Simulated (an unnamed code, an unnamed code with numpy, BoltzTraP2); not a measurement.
# Carriers in ZnCdSeS, part 3 of 3

Wanted: the gap, valleys, effective masses and constant-relaxation-time transport of ZnCdSeS.

unnamed code; DFT PBEsol, scalar-relativistic, plane waves, PAW.

So far, gap on the ground-state mesh (eV): step 2 (a first look on a coarse mesh) 0.471; step 3 (relaxing the structure) 0.593; step 4 (tighter thresholds) 0.594; step 6 (effective masses) 0.594. Also hole density-of-states mass at 300 K (m_e): step 7 (Boltzmann transport at constant relaxation time) 1.72.

## (8) BoltzTraP2

BoltzTraP2 reads the same dense bands, as an independent check.

This step: DFT PBEsol, scalar-relativistic, plane waves, PAW; rigid bands, constant relaxation time (BoltzTraP2 26.3.1).

The run is started by

```console
$ btp2 -vv -n 2 interpolate -m 10 -e -0.1 -E 0.1 boltztrap.boltztrap
$ btp2 -vv -n 2 integrate interpolation.bt2 300:801:250
```

Run time: 3.7 s. Hardware: 2 threads of Intel Xeon 6975P-C (Granite Rapids), shared host; peak memory 0.83 GiB; 4.3 s of CPU time.

Resolved: 1.6 or more steps of the interpolation mesh to the thermal or Fermi wavevector, and some 400 points in the thermal shell; interpolated between the rows of .condtens and .halltens to the stated doping; y agrees with x. Transport, by row:

```
T (K)  doping (cm^-3, + holes)  mu - E_VBM (eV)  S x (uV/K)  S z (uV/K)  sigma/tau x (1/(Ω m s))  sigma/tau z (1/(Ω m s))  kappa_e/tau x (W/(m K s))  kappa_e/tau z (W/(m K s))  R_H xyz, B along z (cm³/C)  resolved by the mesh
  300                 -1.00e21            1.883         -17        -8.4                  5.80e19                  4.77e19                    4.63e14                    3.77e14                    -0.00659                   yes
  300                 -3.00e20            1.397        -6.4        -8.1                  2.75e19                  2.64e19                    1.92e14                    2.00e14                     -0.0205                   yes
  300                 -1.00e20            1.081       -27.6       -14.3                  1.25e19                  1.19e19                    8.98e13                    9.68e13                     -0.0629                    no
  300                 -3.00e19            0.855       -31.7       -44.7                  5.26e18                  5.18e18                    3.55e13                    3.40e13                      -0.204                    no
  300                 -1.00e19           0.7319         -63       -82.8                  2.12e18                  2.03e18                    1.34e13                    1.16e13                      -0.615                    no
  300                 -1.00e18           0.6046      -198.3      -215.3                  2.51e17                  2.20e17                    1.48e12                    1.14e12                       -6.23                    no
  300                  1.00e18           0.1036       566.8       554.4                  3.87e16                  1.10e16                    2.15e11                    5.27e10                        17.8                   yes
  300                  1.00e19           0.0426       368.5       357.2                  3.88e17                  1.09e17                    2.19e12                    5.27e11                        1.77                   yes
  300                  3.00e19           0.0111       274.8       264.9                  1.17e18                  3.25e17                    6.86e12                    1.58e12                       0.584                   yes
  300                  1.00e20          -0.0303       180.8       168.2                  3.80e18                  1.05e18                    2.49e13                    5.28e12                       0.168                   yes
  300                  3.00e20          -0.0854       118.8        89.7                  1.12e19                  2.82e18                    7.17e13                    1.54e13                      0.0491                   yes
  300                  1.00e21          -0.1893        57.9        29.5                  3.68e19                  6.12e18                    2.45e14                    4.04e13                      0.0121                   yes
  550                 -1.00e21            1.877       -21.4       -10.4                  5.98e19                  4.88e19                    8.08e14                    6.56e14                    -0.00637                   yes
  550                 -3.00e20            1.393         -26         -25                  2.68e19                  2.66e19                    3.55e14                    3.52e14                     -0.0209                   yes
  550                 -1.00e20            1.073       -41.6       -41.6                  1.23e19                  1.23e19                    1.63e14                    1.64e14                     -0.0636                    no
  550                 -3.00e19            0.845       -73.6       -74.9                  4.98e18                  4.91e18                    6.06e13                    5.90e13                       -0.21                    no
  550                 -1.00e19           0.7153      -124.5      -129.8                  1.94e18                  1.87e18                    2.24e13                    2.11e13                      -0.641                    no
  550                 -1.00e18           0.5573      -287.8      -296.3                  2.20e17                  2.02e17                    2.39e12                    2.15e12                       -6.44                    no
  550                  1.00e18           0.2362       638.8       577.2                  3.81e16                  9.51e15                    7.63e11                    3.86e11                        14.8                   yes
  550                  1.00e19           0.1262         453       421.7                  3.77e17                  9.18e16                    3.93e12                    7.19e11                        1.53                   yes
  550                  3.00e19            0.072       359.7       328.1                  1.13e18                  2.73e17                    1.17e13                    2.07e12                       0.507                   yes
  550                  1.00e20           0.0077       260.5       226.9                  3.74e18                  8.80e17                    3.92e13                    6.85e12                       0.148                   yes
  550                  3.00e20           -0.064       176.5       139.3                  1.11e19                  2.39e18                    1.18e14                    2.03e13                       0.046                   yes
  550                  1.00e21           -0.182        94.9          61                  3.62e19                  5.74e18                    3.99e14                    6.26e13                      0.0118                   yes
  800                 -1.00e21            1.869       -29.9         -17                  5.95e19                  4.86e19                    1.18e15                    9.63e14                    -0.00638                   yes
  800                 -3.00e20            1.384       -38.7       -35.9                  2.65e19                  2.62e19                    5.11e14                    4.95e14                     -0.0212                   yes
  800                 -1.00e20            1.062       -59.6       -60.9                  1.22e19                  1.21e19                    2.27e14                    2.25e14                     -0.0641                   yes
  800                 -3.00e19           0.8283      -104.4      -105.7                  4.76e18                  4.69e18                    8.09e13                    7.95e13                      -0.214                    no
  800                 -1.00e19           0.6884      -167.5      -171.6                  1.82e18                  1.76e18                    2.97e13                    2.80e13                      -0.647                    no
  800                 -1.00e18           0.5045      -298.6      -330.1                  2.41e17                  2.22e17                    1.08e13                    4.81e12                       -5.17                    no
  800                  1.00e18           0.3732       141.6      -257.4                  8.20e16                  4.48e16                    2.34e13                    8.21e12                       -4.03                   yes
  800                  1.00e19           0.2256       486.3       402.9                  3.74e17                  8.16e16                    1.01e13                    5.06e12                         1.3                   yes
  800                  3.00e19           0.1483       405.1       361.6                  1.11e18                  2.31e17                    1.69e13                    3.96e12                       0.455                   yes
  800                  1.00e20           0.0595       304.8       265.8                  3.67e18                  7.44e17                    5.14e13                    8.76e12                       0.135                   yes
  800                  3.00e20          -0.0324       215.2       176.5                  1.09e19                  2.06e18                    1.53e14                    2.52e13                      0.0428                   yes
  800                  1.00e21           -0.169       123.8          92                  3.54e19                  5.36e18                    5.22e14                    8.39e13                      0.0113                   yes
```

Where its mesh resolves the carriers it lies within 8 µV/K of the own sums, in the mean over directions.

## (9) Results

| Item | Value |
| --- | --- |
| gap | 0.594 eV, direct |
| valence-band maximum | Γ |
| conduction-band minimum | Γ |
| electron masses (mₑ) | 0.091, 0.091, 0.109 |
| hole masses along [100], from the top branch down (mₑ) | 1.33, 0.0895 |
| hole masses along [001], from the top branch down (mₑ) | 2.26, 2.26 |
| Seebeck coefficient at 300 K, p-type 1e19 cm⁻³ (x, y, z) | 371, 371, 356 µV/K |

In words: ZnCdSeS has a direct gap of 0.59 eV at this level, from Γ to Γ, with conductivity masses of 0.096 mₑ (from the curvature) for electrons and 0.98 mₑ (thermal average) for holes. It turns non-parabolic quickly (1.3 per eV), so the mass rises with filling. The valence top is 2-fold degenerate, so holes have several branches whose masses depend on direction. At 1e20 cm⁻³ and 300 K the power factor over τ is larger for holes, by a factor of 14; equal relaxation times are assumed, which favours heavy bands. At low doping and high temperature, carriers excited across this gap cut the Seebeck coefficient and raise the Lorenz number. BoltzTraP2 and the finer own interpolation differ by 2 µV/K in the median over 8 shared points, 7 at most. Between 1e17 and 1e18 cm⁻³ the Seebeck coefficient of holes falls by 198 µV/K, the (k/e) ln 10 = 198 µV/K a decade of a non-degenerate gas. Semilocal functionals usually give gaps that are too small, and light masses that are too light along with them. Spin–orbit coupling is left out, which can shift and split bands of the heavier elements.

[Launcher and loader lines and one remark on files are left out of these logs.]

[Logs are printed without paths, hosts, clocks, repeated set-up lines and the standing remarks that a program may print on its own settings, such as how far it seeks lower states.]

[Hosts, paths, dates, database ids (printed as entryN), source tags and the programs' standing remarks are cut or masked in the printed files.]
